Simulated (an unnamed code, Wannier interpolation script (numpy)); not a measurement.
# LuTe: Hall response under strain, part 2 of 2

How sensitive is the Hall response of LuTe to the lattice?

unnamed code; PBE, plane waves, spinors with spin–orbit coupling; Wannier interpolation.

So far. Step 6 (Overlaps and projections): The run wrote the overlaps, projections and energies for the next step. Step 8 (The state with spin–orbit coupling, the unnamed code): The run, held to time reversal, converged; its Fermi energy lies at 15.60 eV on this program's zero.

## (9) Wannier functions

Level of this step: PBE plane-wave DFT on spinors with spin-orbit coupling, PAW potentials; Wannier functions (unnamed code).

The Wannier step is made anew for this run.

Trial orbitals: Lu 6s, Lu 5d, Lu 4f, Te 5s and Te 5p (34 spinor functions). The windows are counted from the Fermi energy of the run before: outer to 10.8 eV above it, frozen to 1.0 eV.

input.yaml

```yaml
crystal:
  lattice:
    - [0.0, 2.95039188, 2.95039188]
    - [2.95039188, 0.0, 2.95039188]
    - [2.95039188, 2.95039188, 0.0]
  atoms:
    - { symbol: Lu, position: [0.0, 0.0, 0.0] }
    - { symbol: Te, position: [0.5, 0.5, 0.5] }
kpoints:
  mp_grid: { grid: [6, 6, 6] }
scf:
  occupations: { method: fermi_dirac, width: 0.05 }
  n_extra_bands: 13
  max_iter: 120
hamiltonian:
  xc: pbe
magnetization:
  noncollinear: true
  spin_orbit: true
checkpoint:
  read: ck
output:
  wannier:
    kmesh: [4, 4, 4]
    projections:
      - { species: Lu, l: s, shell: 6 }
      - { species: Lu, l: d, shell: 5 }
      - { species: Lu, l: f, shell: 4 }
      - { species: Te, l: s, shell: 5 }
      - { species: Te, l: p, shell: 5 }
    seedname: w
    disentanglement: { window: [1.45, 26.45], frozen_window: [1.45, 16.63] }
```

Run with:

```sh
> dft run input.yaml --threads 4 --pin off --max-ram 9216MiB --backend cpu --events-out ev --progress --plain --runs-dir out
```

Numbers of over 12 decimals in the logs are rounded to 6 here.

Output:

```text
[...]
Crystal: 2 atoms, lattice volume = 51.365 Å³
Basis set: ecut = 420 eV, 965 PW (Γ)
Bands: 54, of which v1, the nominal top of the filled ones, is band 41 counted from 1 (40 counted from 0)
Symmetry: 48 space group operations + 48 with time reversal
[...]
k-points: 16 of 216
Projection manifold: j_resolved (fully-relativistic pseudo-atomic orbitals)
[...]
k-point 0: bands = [... 37 lower, 13.8286, 13.8286, 13.8286, 15.2481, 15.2481, 15.2481, 15.2481, 15.4246, ... 9 higher]
  k-point 1: bands = [... 37 lower, 12.4205, 12.7878, 12.7878, 15.5805, 15.5805, 15.7763, 15.7763, 15.8395, ... 9 higher]
  k-point 2: bands = [... 37 lower, 11.3564, 11.7292, 11.7292, 16.0820, 16.0820, 16.8386, 16.8386, 16.8410, ... 9 higher]
  k-point 15: bands = [... 37 lower, 10.7251, 11.0836, 11.0836, 15.2507, 15.2507, 16.5447, 16.5447, 17.7438, ... 9 higher]
[key lines of the parts left out:]
SCF converged after 2 iterations
Magnetization: |M| = 0.0000 μB,  M = (+0.0000, +0.0000, +0.0000) μB
Free energy (F): -21734.247824 eV
Fermi energy:    15.599323 eV
```

Run time: 6.3 s. Hardware: 4 threads of AMD EPYC 9R14 (Zen 4), shared host; peak memory 0.73 GiB; 20 s of CPU time.

The run warns that some states missed the solver's threshold; the test on the path below shows whether that reached the model.

The run wrote the overlaps, projections and energies for the next step.

## (10) Interpolation on dense meshes

The script again builds its own model from the overlaps and sums it.

berry.in

```
seed = w
model = projections
fermi_energy = 15.59933
temperature = 100
threads = 4
electrons = 23
meshes = 28 28 28  60 60 60  92 92 92
reduce_mesh = true
outer_window = 1.45 26.05
frozen_window = 1.45 16.88
subspace_iterations = 15
spread_steps = 150
start = atomic
broadening = 0.1
bands_file = bands.tsv
path = 0 0 0  0.5 0 0.5  0.625 0.25 0.625  0.375 0.375 0.75  0 0 0  0.5 0.5 0.5
check_window = 1.28
```

Run with:

```sh
> python berry.py berry.in
```

Output:

```text
Wannier interpolation of Berry-phase quantities

 bands 62, functions 34, k-points 64 (4 4 4), neighbours 8
 states in the outer window: 38 to 42; frozen: 22 to 32
 subspace: Omega_I = 41.5061 A^2 after 15 iterations; least singular value of the projections 1.79e-06; spread descent 150 steps; share on the trial orbitals 0.9906
 total spread 53.6130 A^2
   n      centre (A)                     spread (A^2)
   1   -0.0279   -0.0049    0.0597     4.6092
   2    0.0283   -0.0011   -0.0642     4.6108
   3   -0.0004   -0.0002    0.0007     2.0501
   4    0.0004    0.0002   -0.0008     2.0502
   5   -0.0014    0.0002    0.0021     2.5805
   6    0.0015   -0.0002   -0.0022     2.5803
[...]
sums are averaged over 96 operations of the point group (48 with time reversal)
 Fermi level of the model for 23 electrons at 100 K: 15.6239 eV (+25 meV from the typed one)

 bands on the path within 1.28 eV of the Fermi level: miss against the run's own, r.m.s. 116.5 meV, largest 788 meV (598 levels)
 model ready after 11 s

 anomalous Hall conductivity at the Fermi level (S/cm)
   mesh            T = 0: yz          zx          xy    |  T: yz          zx          xy       seconds   points summed
   28   28   28          0.0         0.0         0.0  |         0.0         0.0         0.0       9.0     21952
   60   60   60          0.0         0.0         0.0  |         0.0         0.0         0.0       3.3      7680
   92   92   92          0.0         0.0         0.0  |         0.0         0.0         0.0       9.6     23296
 mesh 28 28 28: spin Hall z:xy x:yz y:zx    -234.5    -234.5    -234.5; orbital     128.9     128.9     128.9; Nernst   0.000   0.000   0.000
 mesh 60 60 60: spin Hall z:xy x:yz y:zx    -242.8    -242.8    -242.8; orbital     127.1     127.1     127.1; Nernst   0.000   0.000   0.000
 mesh 92 92 92: spin Hall z:xy x:yz y:zx    -243.8    -243.8    -243.8; orbital     127.5     127.5     127.5; Nernst   0.000   0.000   0.000
 largest part removed by the averaging on the shifted mesh 28 28 28 (noise of model and mesh): ahc 2, shc 12, ohc 51

 at the Fermi level, T = 100 K: states below 23.001, density of states 0.917 /eV a cell
[...]
plasma energies xx yy zz (eV):    6.520    6.520    6.520
[...]
spin Hall conductivity ((hbar/e) S/cm); rows current, columns field
   x         0.0        0.0        0.0
             0.0        0.0     -243.8
             0.0      243.8        0.0
   y         0.0        0.0      243.8
             0.0        0.0        0.0
          -243.8        0.0        0.0
   z         0.0     -243.8        0.0
           243.8        0.0        0.0
             0.0        0.0        0.0
 orbital (atom-centred) Hall conductivity ((hbar/e) S/cm); rows current, columns field
   x         0.0        0.0        0.0
             0.0        0.0      127.5
             0.0     -127.5        0.0
   y         0.0        0.0     -127.5
             0.0        0.0        0.0
           127.5        0.0        0.0
   z         0.0      127.5        0.0
          -127.5        0.0        0.0
             0.0        0.0        0.0
[...]
done after 33 s
```

The job ended after 34 s (4 threads; peak memory 0.34 GiB).

The model misses the run's bands near the Fermi energy by more than 50 meV r.m.s. or 400 meV, so its sums are not taken as properties.

Read from the output:

* least singular value of the projections: 1.79e-6
* miss along the path near the Fermi energy, r.m.s.: 0.1165 eV
* miss along the path near the Fermi energy, largest: 0.7878 eV

## (11) Outcome

```yaml
comparison: none obtained
```

Fewer than two runs gave values that stand (unstrained: the model missed its limits, axial strain -0.040: the model missed its limits and volume strain -0.030: the model missed its limits), so the series gives no comparison.

[Logs and program files are shortened in this print: banners, set-up blocks, solver, clock and traceback lines can be left out without a mark of their own.]

[Logs are printed without paths, hosts, clocks, repeated set-up lines and the standing remarks that a program may print on its own settings, such as how far it seeks lower states.]

[Hosts, paths, dates, database ids (printed as entryN), source tags and the programs' standing remarks are cut or masked in the printed files.]

[Where a cell is said to come from a database of computed structures, the database is the Materials Project.]

[Lattice constants of own cells that a recipe calls measured were typed without a cited source.]
